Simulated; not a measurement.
# Trilayer T-CdBr2 in a field along the normal: induced dipole (PBEsol)

A gate puts a field across trilayer T-CdBr2. How large is the induced dipole, and what happens to the gap?

All values are computed: unnamed code, PBEsol, plane waves, no spin–orbit coupling; sawtooth field with a dipole correction, atoms held at their zero-field places, cell area 13.51 Å². The field is the one in the vacuum. Energy changes count from the zero-field run.

| field (V/Å) | dipole (e·Å) | energy change (meV) | gap on the path (eV) |
| --- | --- | --- | --- |
| 0.05 | 0.051 | -1.3 | 2.90 |
| 0.1 | 0.102 | -5.1 | 2.81 |
| 0.2 | ? | ? | ? |
| 0.3 | 0.307 | -46.0 | 2.34 |
| 0.4 | 0.410 | -81.9 | 2.06 |

**Fit.** A least-squares line through the shown values, as rounded, is dipole = -0.001 + 1.03 × field (V/Å); it misses them by 0.001 e·Å at most. The fit misses the rows by 0.001 e·Å on average, and their plain mean by 0.141 e·Å, so the fit does better. The slope is the electronic polarisability of the cell, α = 1.03 e·Å²/V. It also sets the energy, −αF²/2 for a sheet without a dipole of its own: -82.4 meV at 0.4 V/Å. From the weakest to the strongest field the gap on the path changes by -0.84 eV, since the field shifts the levels of one sheet against the other.

**The withheld row.** The prediction is -0.001 + 1.03 × (0.2) = 0.205 e·Å. The run gave dipole 0.205 e·Å, energy change -20.5 meV, gap on the path 2.59 eV. The miss in dipole is +0.000 e·Å, within the scatter of the fitted rows. The mean of the shown rows would have missed by -0.012 e·Å.

Ions don't move, so the lattice part of the screening is missing; semilocal functionals overestimate polarisabilities somewhat.

Measured cost of this study's runs, whether or not they are used above (CdBr2, 9 atoms, cutoff 420 eV), all on 4 threads of Arm Neoverse V1, shared host:

| run | level | k-mesh | runs | wall time |
| --- | --- | --- | --- | --- |
| relaxation of atoms | PBEsol+D3(BJ) | 6×6×1 | 1 | 11 s |
| SCF, states at listed k-points and DOS | PBEsol | 12×12×1 | 1 | 27 s |
| SCF and bands | PBEsol | 12×12×1 | 5 | 57 to 59 s each |
